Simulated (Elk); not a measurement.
**TePb (Fm-3m): optical spectra by all-electron TDDFT kernels and BSE**

Can a cheap TDDFT kernel stand in for the Bethe-Salpeter equation in TePb (Fm-3m)?

Main program and level: Elk 11.2.3 (patched build); PBE with a scissors shift, linear response and BSE, all-electron APW+lo.

## (1) Set-up

The structure is cubic, space group Fm-3m (No. 225). The conventional cell has a = 6.462 Å, b = 6.462 Å, c = 6.462 Å, α = 90.00°, β = 90.00°, γ = 90.00°. Te has 6 Pb at 3.23 Å nearest. Pb has 6 Te at 3.23 Å nearest. Farther neighbours and most contacts between anions are not listed.

As a file:

```cif
data_structure
_symmetry_space_group_name_H-M 'Fm-3m'
_symmetry_Int_Tables_number 225
_cell_length_a 6.4620
_cell_length_b 6.4620
_cell_length_c 6.4620
_cell_angle_alpha 90.000
_cell_angle_beta 90.000
_cell_angle_gamma 90.000
_cell_volume 269.84
loop_
_atom_site_label
_atom_site_type_symbol
_atom_site_symmetry_multiplicity
_atom_site_Wyckoff_symbol
_atom_site_fract_x
_atom_site_fract_y
_atom_site_fract_z
_atom_site_occupancy
Te1 Te 4 b 0.50000 0.00000 0.00000 1
Pb1 Pb 4 a 0.00000 0.00000 0.00000 1
```

The cell and positions come from the Crystallography Open Database and are kept as given unless a step says otherwise. Spin-orbit coupling is left out unless a step names it.

## (2) Ground state

elk.in

```
tasks
  0

xctype
  20

rgkmax
  8.5

gmaxvr
  18.0

lmaxapw
  10

lmaxo
  8

nxlo
  2

lorbcnd
  .true.

autolinengy
  .true.

tshift
  .false.

ngridk
  6 6 6

swidth
  0.0005

maxscl
  80

sppath
  './'

avec
  -0.0000000000 6.1057051087 6.1057051087
  6.1057051087 0.0000000000 6.1057051087
  6.1057051087 6.1057051087 0.0000000000

atoms
  2
  'Te.in'
  1
  0.5000000000 0.5000000000 0.5000000000
  'Pb.in'
  1
  0.0000000000 0.0000000000 0.0000000000
```

Launch:

```console
> OMP_NUM_THREADS=8 elk > log
```

Numbers of over 12 decimals in the logs are rounded to 6 here.

Log:

```text
┌─────────────────────────┐
│ Elk code version 11.2.3 │
└─────────────────────────┘

All units are atomic (Hartree, Bohr, etc.)

┌─────────────────────────────────────────────────┐
│ Ground-state run starting from atomic densities │
└─────────────────────────────────────────────────┘

Lattice vectors :
  -0.000000000       6.105705109       6.105705109
   6.105705109       0.000000000       6.105705109
   6.105705109       6.105705109       0.000000000

Reciprocal lattice vectors :
 -0.5145339642      0.5145339642      0.5145339642
  0.5145339642     -0.5145339642      0.5145339642
  0.5145339642      0.5145339642     -0.5145339642

Unit cell volume      :    455.2369142
Brillouin zone volume :   0.5448815896

Muffin-tin inner radius fraction :   0.1000000000E-01

Nuclei treated as point charges

Species : 1 (Te)
 parameters loaded from : Te.in
 name : tellurium
 nuclear charge    :   -52.00000000
 electronic charge :    52.00000000
 atomic mass :    232600.5708
 muffin-tin radius :    2.600000000
 number of radial points in muffin-tin :   1193
 inner part over the whole radius :   0.9992174838E-02
 number on inner part of muffin-tin    :    851
 approximate nuclear radius :   0.8944870508E-04
 number of mesh points to nuclear radius :    430
 atomic positions (lattice), magnetic fields (Cartesian) :
  1 :   0.50000000  0.50000000  0.50000000    0.00000000  0.00000000  0.00000000

Species : 2 (Pb)
 parameters loaded from : Pb.in
 name : lead
 nuclear charge    :   -82.00000000
 electronic charge :    82.00000000
 atomic mass :    377702.4943
 muffin-tin radius :    2.800000000
 number of radial points in muffin-tin :   1393
 inner part over the whole radius :   0.9993555083E-02
 number on inner part of muffin-tin    :   1001
 approximate nuclear radius :   0.1047603524E-03
 number of mesh points to nuclear radius :    525
 atomic positions (lattice), magnetic fields (Cartesian) :
  1 :   0.00000000  0.00000000  0.00000000    0.00000000  0.00000000  0.00000000

Total number of atoms per unit cell :    2
Total muffin-tin volume :    165.5744992
 ratio of muffin-tin to unit cell volume :   0.3637106176

Spin treatment :
 spin-unpolarised

Number of Bravais lattice symmetries :   48
Number of crystal symmetries         :   48
Crystal has inversion symmetry
Real symmetric eigensolver will be used

k-point grid :      6     6     6
k-point offset :    0.000000000       0.000000000       0.000000000
k-point set is reduced with full crystal symmetry group
Total number of k-points :       16

Muffin-tin radius times maximum |G+k| :    8.500000000
 using average radius
Maximum |G+k| for APW functions       :    3.148148148
Maximum (1/2)|G+k|²                   :    4.955418381
Maximum |G| for potential and density :    18.00000000
Constant for pseudocharge density :   13
 order of it for each species :   20  20
[...]
core electron kinetic       :      31261.999824759
 Coulomb                     :     -58718.144790010
 Coulomb potential           :     -47896.525362534
 nuclear-nuclear             :     -2150.4200064415
 electron-nuclear            :     -65272.550698005
 Hartree                     :      8704.8259144361
 Madelung                    :     -34769.882108743
 xc potential                :     -753.44989749290
 exchange                    :     -558.64758827856
 correlation                 :     -7.861113
 electron entropic           :    -0.10359317894296E-11
 total energy                :     -27726.231431314

Difference between fixed linearisation and Fermi energies (dlefe) :  -0.1788787175

Density of states at Fermi energy :   0.1998846642E-06
 (states/Hartree/unit cell)

Estimated indirect band gap :   0.2847988951E-01
 from k-point 4 to k-point 4
Estimated direct band gap   :   0.2847988951E-01
 at k-point 4

Charges :
 core                        :    104.0000000
 valence                     :    30.00000000
 interstitial                :    3.834974153
 muffin-tins (core leakage)
  species : 1 (Te)
   atom 1                    :    50.08056567     (  0.4024498072E-03)
  species : 2 (Pb)
   atom 1                    :    80.08446017     (  0.1218128276E-02)
 total in muffin-tins        :    130.1650258
 total calculated charge     :    133.9983226
 total charge                :    134.0000000
 error                       :   0.1677429192E-02

[... loops left out ...]

┌──────────────────┐
│ Loop number : 15 │
└──────────────────┘

Energies :
 Fermi                       :     0.197317
 sum of occupied eigenvalues :     -17075.825357697
 electron kinetic            :      31558.158694541
 core electron kinetic       :      31260.476424376
 Coulomb                     :     -58717.240993908
 Coulomb potential           :     -47893.108115168
 nuclear-nuclear             :     -2150.4200064415
 electron-nuclear            :     -65273.620581438
 Hartree                     :      8706.7995939714
 Madelung                    :     -34770.686936324
 xc potential                :     -740.87593707056
 exchange                    :     -558.65778797257
 correlation                 :     -7.862144
 electron entropic           :    -0.10359344219855E-11
 total energy                :     -27725.602231028

Difference between fixed linearisation and Fermi energies (dlefe) :  -0.1797665124

Density of states at Fermi energy :   0.1998849478E-06
 (states/Hartree/unit cell)

Estimated indirect band gap :   0.2679661476E-01
 from k-point 4 to k-point 4
Estimated direct band gap   :   0.2679661476E-01
 at k-point 4

Charges :
 core                        :    104.0000000
 valence                     :    30.00000000
 interstitial                :    3.806892968
 muffin-tins (core leakage)
  species : 1 (Te)
   atom 1                    :    49.97329302     (  0.4002710430E-03)
  species : 2 (Pb)
   atom 1                    :    80.21981401     (  0.1172802973E-02)
 total in muffin-tins        :    130.1931070
 total calculated charge     :    133.9983760
 total charge                :    134.0000000
 error                       :   0.1623983215E-02

┌──────────────────────────────┐
│ Self-consistent loop stopped │
└──────────────────────────────┘

Warning : core states of species 1 leak from the muffin-tin :   0.4002710430E-03

Warning : core states of species 2 leak from the muffin-tin :   0.1172802973E-02

Wrote STATE.OUT
```

Elapsed: 11 s, on 8 threads of Arm Neoverse V1, shared host; peak memory 0.3 GiB.

Gap 0.73 eV, least direct gap 0.73 eV on this mesh.

## (3) TB09 potential

The TB09 potential is fitted to give wider gaps than a GGA at the cost of a density functional; the difference of the two least direct gaps sets the scissors shift.

elk.in: that of step 2 with these lines changed.

```diff
@@ -4,3 +4,3 @@
 xctype
-  20
+  100 208 12
 
@@ -18,9 +18,3 @@
 
-nxlo
-  2
-
 lorbcnd
-  .true.
-
-autolinengy
   .true.
@@ -37,3 +31,12 @@
 maxscl
-  80
+  35
+
+mixtype
+  3
+
+epspot
+  1.e-5
+
+epsengy
+  1.0
```

Launch:

```console
> OMP_NUM_THREADS=8 elk > log
```

Log:

```text
┌─────────────────────────┐
│ Elk code version 11.2.3 │
└─────────────────────────┘

All units are atomic (Hartree, Bohr, etc.)

┌─────────────────────────────────────────────────┐
│ Ground-state run starting from atomic densities │
└─────────────────────────────────────────────────┘

Lattice vectors :
  -0.000000000       6.105705109       6.105705109
   6.105705109       0.000000000       6.105705109
   6.105705109       6.105705109       0.000000000

Reciprocal lattice vectors :
 -0.5145339642      0.5145339642      0.5145339642
[...]
species : 2 (Pb)
   atom 1                    :    80.17880652     (  0.1124932450E-02)
 total in muffin-tins        :    130.2181397
 total calculated charge     :    133.9984344
 total charge                :    134.0000000
 error                       :   0.1565623883E-02

Tran-Blaha '09 constant c :    1.203911916

┌──────────────────────────────┐
│ Self-consistent loop stopped │
└──────────────────────────────┘

Warning : core states of species 1 leak from the muffin-tin :   0.3831918620E-03

Warning : core states of species 2 leak from the muffin-tin :   0.1124932450E-02

Wrote STATE.OUT
[key lines of the parts left out:]
total energy                :     -27158.716039850
```

Elapsed: 57 s, on 8 threads; peak memory 0.37 GiB.

Gap 1.11 eV, least direct gap 1.11 eV on this mesh. The potential's own target was not met, but the gap had settled. The shift taken is 0.381 eV.

## (4) Shifted mesh for spectra

Spectra converge faster on a mesh shifted off the symmetry points, so the states are solved again there.

elk.in: that of step 3 with these lines changed.

```diff
@@ -4,3 +4,3 @@
 xctype
-  100 208 12
+  20
 
@@ -18,3 +18,9 @@
 
+nxlo
+  2
+
 lorbcnd
+  .true.
+
+autolinengy
   .true.
@@ -25,3 +31,3 @@
 ngridk
-  6 6 6
+  4 4 4
 
@@ -31,12 +37,9 @@
 maxscl
-  35
+  80
 
-mixtype
-  3
+vkloff
+  0.05 0.15 0.25
 
-epspot
-  1.e-5
-
-epsengy
-  1.0
+nempty
+  10
```

Launch:

```console
> OMP_NUM_THREADS=8 elk > log
```

Log:

```text
┌─────────────────────────┐
│ Elk code version 11.2.3 │
└─────────────────────────┘

All units are atomic (Hartree, Bohr, etc.)

┌─────────────────────────────────────────────────┐
│ Ground-state run starting from atomic densities │
└─────────────────────────────────────────────────┘

Lattice vectors :
  -0.000000000       6.105705109       6.105705109
   6.105705109       0.000000000       6.105705109
   6.105705109       6.105705109       0.000000000

Reciprocal lattice vectors :
 -0.5145339642      0.5145339642      0.5145339642
[...]
species : 1 (Te)
   atom 1                    :    49.97264277     (  0.4002409928E-03)
  species : 2 (Pb)
   atom 1                    :    80.21922765     (  0.1172755953E-02)
 total in muffin-tins        :    130.1918704
 total calculated charge     :    133.9983860
 total charge                :    134.0000000
 error                       :   0.1614006790E-02

┌──────────────────────────────┐
│ Self-consistent loop stopped │
└──────────────────────────────┘

Warning : core states of species 1 leak from the muffin-tin :   0.4002409928E-03

Warning : core states of species 2 leak from the muffin-tin :   0.1172755953E-02

Wrote STATE.OUT
[key lines of the parts left out:]
total energy                :     -27725.602178063
```

Elapsed: 19 s, on 8 threads; peak memory 0.32 GiB.

Gap 0.97 eV, least direct gap 0.97 eV on this mesh.

## (5) Independent particles

The simplest spectrum: a sum over transitions, no local fields.

elk.in: that of step 4 with these lines changed.

```diff
@@ -1,3 +1,4 @@
 tasks
-  0
+  120
+  121
 
@@ -33,8 +34,2 @@
 
-swidth
-  0.0005
-
-maxscl
-  80
-
 vkloff
@@ -44,2 +39,20 @@
   10
+
+swidth
+  0.00551
+
+scissor
+  0.01399
+
+gmaxrf
+  2.5
+
+wplot
+  202 100 0
+  0.0 0.3715
+
+optcomp
+  1 1
+  2 2
+  3 3
```

Launch:

```console
> OMP_NUM_THREADS=8 elk > log
```

Log:

```text
┌─────────────────────────────────┐
│ Elk code version 11.2.3 started │
└─────────────────────────────────┘

Info(readinput): the functional depends on the density's gradient
 muffin-tin radial points multiplied by    2.00000
 (not where nrmtscf is given)

┌────────────────────┐
│ Current task : 120 │
└────────────────────┘

Info(genpmat): 1 of 64 k-points
Info(genpmat): 4 of 64 k-points
[... further progress lines ...]

Info(writepmat):
 momentum matrix elements written to file PMAT.OUT

┌────────────────────┐
│ Current task : 121 │
└────────────────────┘
Info(dielectric): 1 of 64 k-points
Info(dielectric): 3 of 64 k-points
[... further progress lines ...]

Info(dielectric):
 dielectric tensor written to EPSILON_ij.OUT
 optical conductivity written to SIGMA_ij.OUT
 for components
  i = 1, j = 1
  i = 2, j = 2
  i = 3, j = 3

┌──────────────────┐
│ Elk code stopped │
└──────────────────┘
```

It took 2.2 s on 8 threads; peak memory 0.19 GiB; 11 s of CPU time.

ε(0) = 26.27, tallest peak 68.8 at 2.30 eV.

## (6) RPA with local fields

Local fields come in through the Hartree kernel.

elk.in: that of step 5 with these lines changed.

```diff
@@ -1,4 +1,3 @@
 tasks
-  120
-  121
+  320
 
@@ -47,3 +46,3 @@
 gmaxrf
-  2.5
+  1.5
 
@@ -57,2 +56,5 @@
   3 3
+
+fxctype
+  1
```

Launch:

```console
> OMP_NUM_THREADS=8 elk > log
```

Log:

```text
┌─────────────────────────────────┐
│ Elk code version 11.2.3 started │
└─────────────────────────────────┘

Info(readinput): the functional depends on the density's gradient
 muffin-tin radial points multiplied by    2.00000
 (not where nrmtscf is given)

┌────────────────────┐
│ Current task : 320 │
└────────────────────┘
Info(tddftlr): 1 of 64 k-points
Info(tddftlr): 7 of 64 k-points
[... further progress lines ...]

Info(tddftlr):
 Dielectric tensor written to EPSILON_TDDFT_ij.OUT
 Inverse written to EPSINV_TDDFT_ij.OUT
 Macroscopic part written to EPSM_TDDFT_ij.OUT
 for components
  i = 1, j = 1
  i = 2, j = 2
  i = 3, j = 3

 Faraday angle parameters Δδ and Δβ written to FARADAY.OUT
 MOKE Kerr angle written to KERR_TDDFT.OUT
 Magnetic linear dichroism (MLD) spectrum written to MLD.OUT

 Note that the q-vector is zero and therefore the head of the
 tensor is a 3 × 3 matrix and the wings are 3 × ngrf matrices

┌──────────────────┐
│ Elk code stopped │
└──────────────────┘
```

It took 5.6 s on 8 threads; peak memory 0.21 GiB; 37 s of CPU time.

ε(0) = 25.29, tallest peak 67.0 at 2.30 eV.

## (7) Bootstrap kernel

The bootstrap kernel is long-ranged and tied to the screening, and can bind an exciton.

elk.in: that of step 6 with these lines changed.

```diff
@@ -58,3 +58,3 @@
 fxctype
-  1
+  210
```

Launch:

```console
> OMP_NUM_THREADS=8 elk > log
```

Log:

```text
┌─────────────────────────────────┐
│ Elk code version 11.2.3 started │
└─────────────────────────────────┘

Info(readinput): the functional depends on the density's gradient
 muffin-tin radial points multiplied by    2.00000
 (not where nrmtscf is given)

┌────────────────────┐
│ Current task : 320 │
└────────────────────┘
Info(tddftlr): 1 of 64 k-points
Info(tddftlr): 6 of 64 k-points
[... further progress lines ...]

Info(tddftlr):
 Dielectric tensor written to EPSILON_TDDFT_ij.OUT
 Inverse written to EPSINV_TDDFT_ij.OUT
 Macroscopic part written to EPSM_TDDFT_ij.OUT
 for components
  i = 1, j = 1
  i = 2, j = 2
  i = 3, j = 3

 Faraday angle parameters Δδ and Δβ written to FARADAY.OUT
 MOKE Kerr angle written to KERR_TDDFT.OUT
 Magnetic linear dichroism (MLD) spectrum written to MLD.OUT

 Note that the q-vector is zero and therefore the head of the
 tensor is a 3 × 3 matrix and the wings are 3 × ngrf matrices

┌──────────────────┐
│ Elk code stopped │
└──────────────────┘
```

Run time: 5.7 s. Hardware: 8 threads; peak memory 0.21 GiB.

ε(0) = 26.19, tallest peak 68.1 at 2.25 eV.

## (8) Adiabatic LDA kernel

A local kernel lacks the 1/q² term that binds excitons in a solid.

elk.in: that of step 7 with these lines changed.

```diff
@@ -58,3 +58,3 @@
 fxctype
-  210
+  3
```

Launch:

```console
> OMP_NUM_THREADS=8 elk > log
```

Log:

```text
┌─────────────────────────────────┐
│ Elk code version 11.2.3 started │
└─────────────────────────────────┘

Info(readinput): the functional depends on the density's gradient
 muffin-tin radial points multiplied by    2.00000
 (not where nrmtscf is given)

┌────────────────────┐
│ Current task : 320 │
└────────────────────┘
Info(tddftlr): 1 of 64 k-points
Info(tddftlr): 7 of 64 k-points
[... further progress lines ...]

Info(tddftlr):
 Dielectric tensor written to EPSILON_TDDFT_ij.OUT
 Inverse written to EPSINV_TDDFT_ij.OUT
 Macroscopic part written to EPSM_TDDFT_ij.OUT
 for components
  i = 1, j = 1
  i = 2, j = 2
  i = 3, j = 3

 Faraday angle parameters Δδ and Δβ written to FARADAY.OUT
 MOKE Kerr angle written to KERR_TDDFT.OUT
 Magnetic linear dichroism (MLD) spectrum written to MLD.OUT

 Note that the q-vector is zero and therefore the head of the
 tensor is a 3 × 3 matrix and the wings are 3 × ngrf matrices

┌──────────────────┐
│ Elk code stopped │
└──────────────────┘
```

Elapsed: 9.1 s, on 8 threads; peak memory 0.21 GiB; 40 s of CPU time.

ε(0) = 25.48, tallest peak 67.3 at 2.30 eV.

## (9) Inverse dielectric matrix

The static inverse dielectric matrix screens the electron-hole attraction in the next steps.

elk.in: that of step 8 with these lines changed.

```diff
@@ -1,3 +1,3 @@
 tasks
-  320
+  180
 
@@ -46,3 +46,3 @@
 gmaxrf
-  1.5
+  2.5
 
@@ -56,5 +56,2 @@
   3 3
-
-fxctype
-  3
```

Launch:

```console
> OMP_NUM_THREADS=8 elk > log
```

Log:

```text
┌─────────────────────────────────┐
│ Elk code version 11.2.3 started │
└─────────────────────────────────┘

Info(readinput): the functional depends on the density's gradient
 muffin-tin radial points multiplied by    2.00000
 (not where nrmtscf is given)

┌────────────────────┐
│ Current task : 180 │
└────────────────────┘

Info(epsinv): 1 of 8 q-points
Info(epsinv): 2 of 8 q-points
[... further progress lines ...]

Info(writeepsinv):
 inverse RPA dielectric function, ϵ⁻¹(G,G',q,w), written to EPSINV.OUT

┌──────────────────┐
│ Elk code stopped │
└──────────────────┘
```

Elapsed: 75 s, on 8 threads; peak memory 0.22 GiB.

## (10) BSE

Light makes an electron and a hole together. The Bethe-Salpeter equation adds their screened attraction and their exchange, in a window of bands around the gap.

elk.in: that of step 9 with these lines changed.

```diff
@@ -1,3 +1,5 @@
 tasks
-  180
+  185
+  186
+  187
 
@@ -57,2 +59,8 @@
 
+nvbse
+  3
+
+ncbse
+  3
+
 sppath
```

Launch:

```console
> OMP_NUM_THREADS=8 elk > log
```

Log:

```text
┌─────────────────────────────────┐
│ Elk code version 11.2.3 started │
└─────────────────────────────────┘

Info(readinput): the functional depends on the density's gradient
 muffin-tin radial points multiplied by    2.00000
 (not where nrmtscf is given)

┌────────────────────┐
│ Current task : 185 │
└────────────────────┘

Info(writehmlbse): setting up BSE Hamiltonian matrix
Info(hmlxbse): 1 of 64 k-points
Info(hmlxbse): 8 of 64 k-points
[... further progress lines ...]

Info(writehmlbse): BSE Hamiltonian matrix written to HMLBSE.OUT

┌────────────────────┐
│ Current task : 186 │
└────────────────────┘
Info(writeevbse): diagonalising the BSE Hamiltonian matrix

Info(writeevbse):
 BSE eigenvectors and eigenvalues written to EVBSE.OUT
 BSE eigenvalues written to EIGVAL_BSE.OUT

┌────────────────────┐
│ Current task : 187 │
└────────────────────┘

Info(dielectric_bse):
 dielectric tensor written to EPSILON_BSE_ij.OUT
 for components
  i = 1, j = 1
  i = 2, j = 2
  i = 3, j = 3

┌──────────────────┐
│ Elk code stopped │
└──────────────────┘
```

It took 34 s on 8 threads; peak memory 0.23 GiB.

ε(0) = 27.73, tallest peak 77.2 at 2.10 eV; lowest state 1.278 eV.

Broadening 0.15 eV; scissors 0.38 eV from TB09; shifted mesh; transition window only; mean of xx, yy and zz. Limits: finite bands, cutoff and mesh; mesh may overstate the screening; exciton not shown settled in the k mesh. ε₂, BSE against photon energy; read off at these points:

| photon energy (eV) | ε₂, BSE |
| --- | --- |
| 0.000 | 0 |
| 0.250 | 0.514 |
| 0.500 | 1.16 |
| 0.750 | 2.20 |
| 1.000 | 4.55 |
| 1.250 | 12.9 |
| 1.500 | 22.2 |
| 1.750 | 37.8 |
| 2.000 | 73.1 |
| 2.102 | 77.2 |
| 2.250 | 67.0 |
| 2.500 | 34.8 |
| 2.750 | 23.5 |
| 3.000 | 18.4 |
| 3.250 | 10.8 |
| 3.500 | 7.38 |
| 3.750 | 5.30 |
| 4.000 | 4.70 |
| 4.250 | 3.61 |
| 4.500 | 2.63 |
| 4.750 | 2.15 |
| 5.000 | 2.02 |
| 5.250 | 1.90 |
| 5.500 | 1.78 |
| 5.750 | 2.45 |
| 6.000 | 2.38 |
| 6.250 | 3.33 |
| 6.500 | 4.68 |
| 6.750 | 2.11 |
| 7.000 | 1.52 |
| 7.250 | 1.17 |
| 7.500 | 0.924 |
| 7.750 | 0.827 |
| 8.000 | 0.500 |
| 8.250 | 0.398 |
| 8.500 | 0.370 |
| 8.750 | 0.329 |
| 9.000 | 0.294 |
| 9.250 | 0.272 |
| 9.500 | 0.172 |
| 9.750 | 0.121 |
| 10.000 | 0.110 |

[end of part 1 of 2]

[Paths, hosts, dates, memory and timing lines, banners, echoed tables and standing remarks are left out of the program output.]

[Logs are printed without paths, hosts, clocks, repeated set-up lines and the standing remarks that a program may print on its own settings, such as how far it seeks lower states.]

[Runs of the session that timed out or met a known fault of the program may be left out.]

[Hosts, paths, dates, database ids (printed as entryN), source tags and the programs' standing remarks are cut or masked in the printed files.]
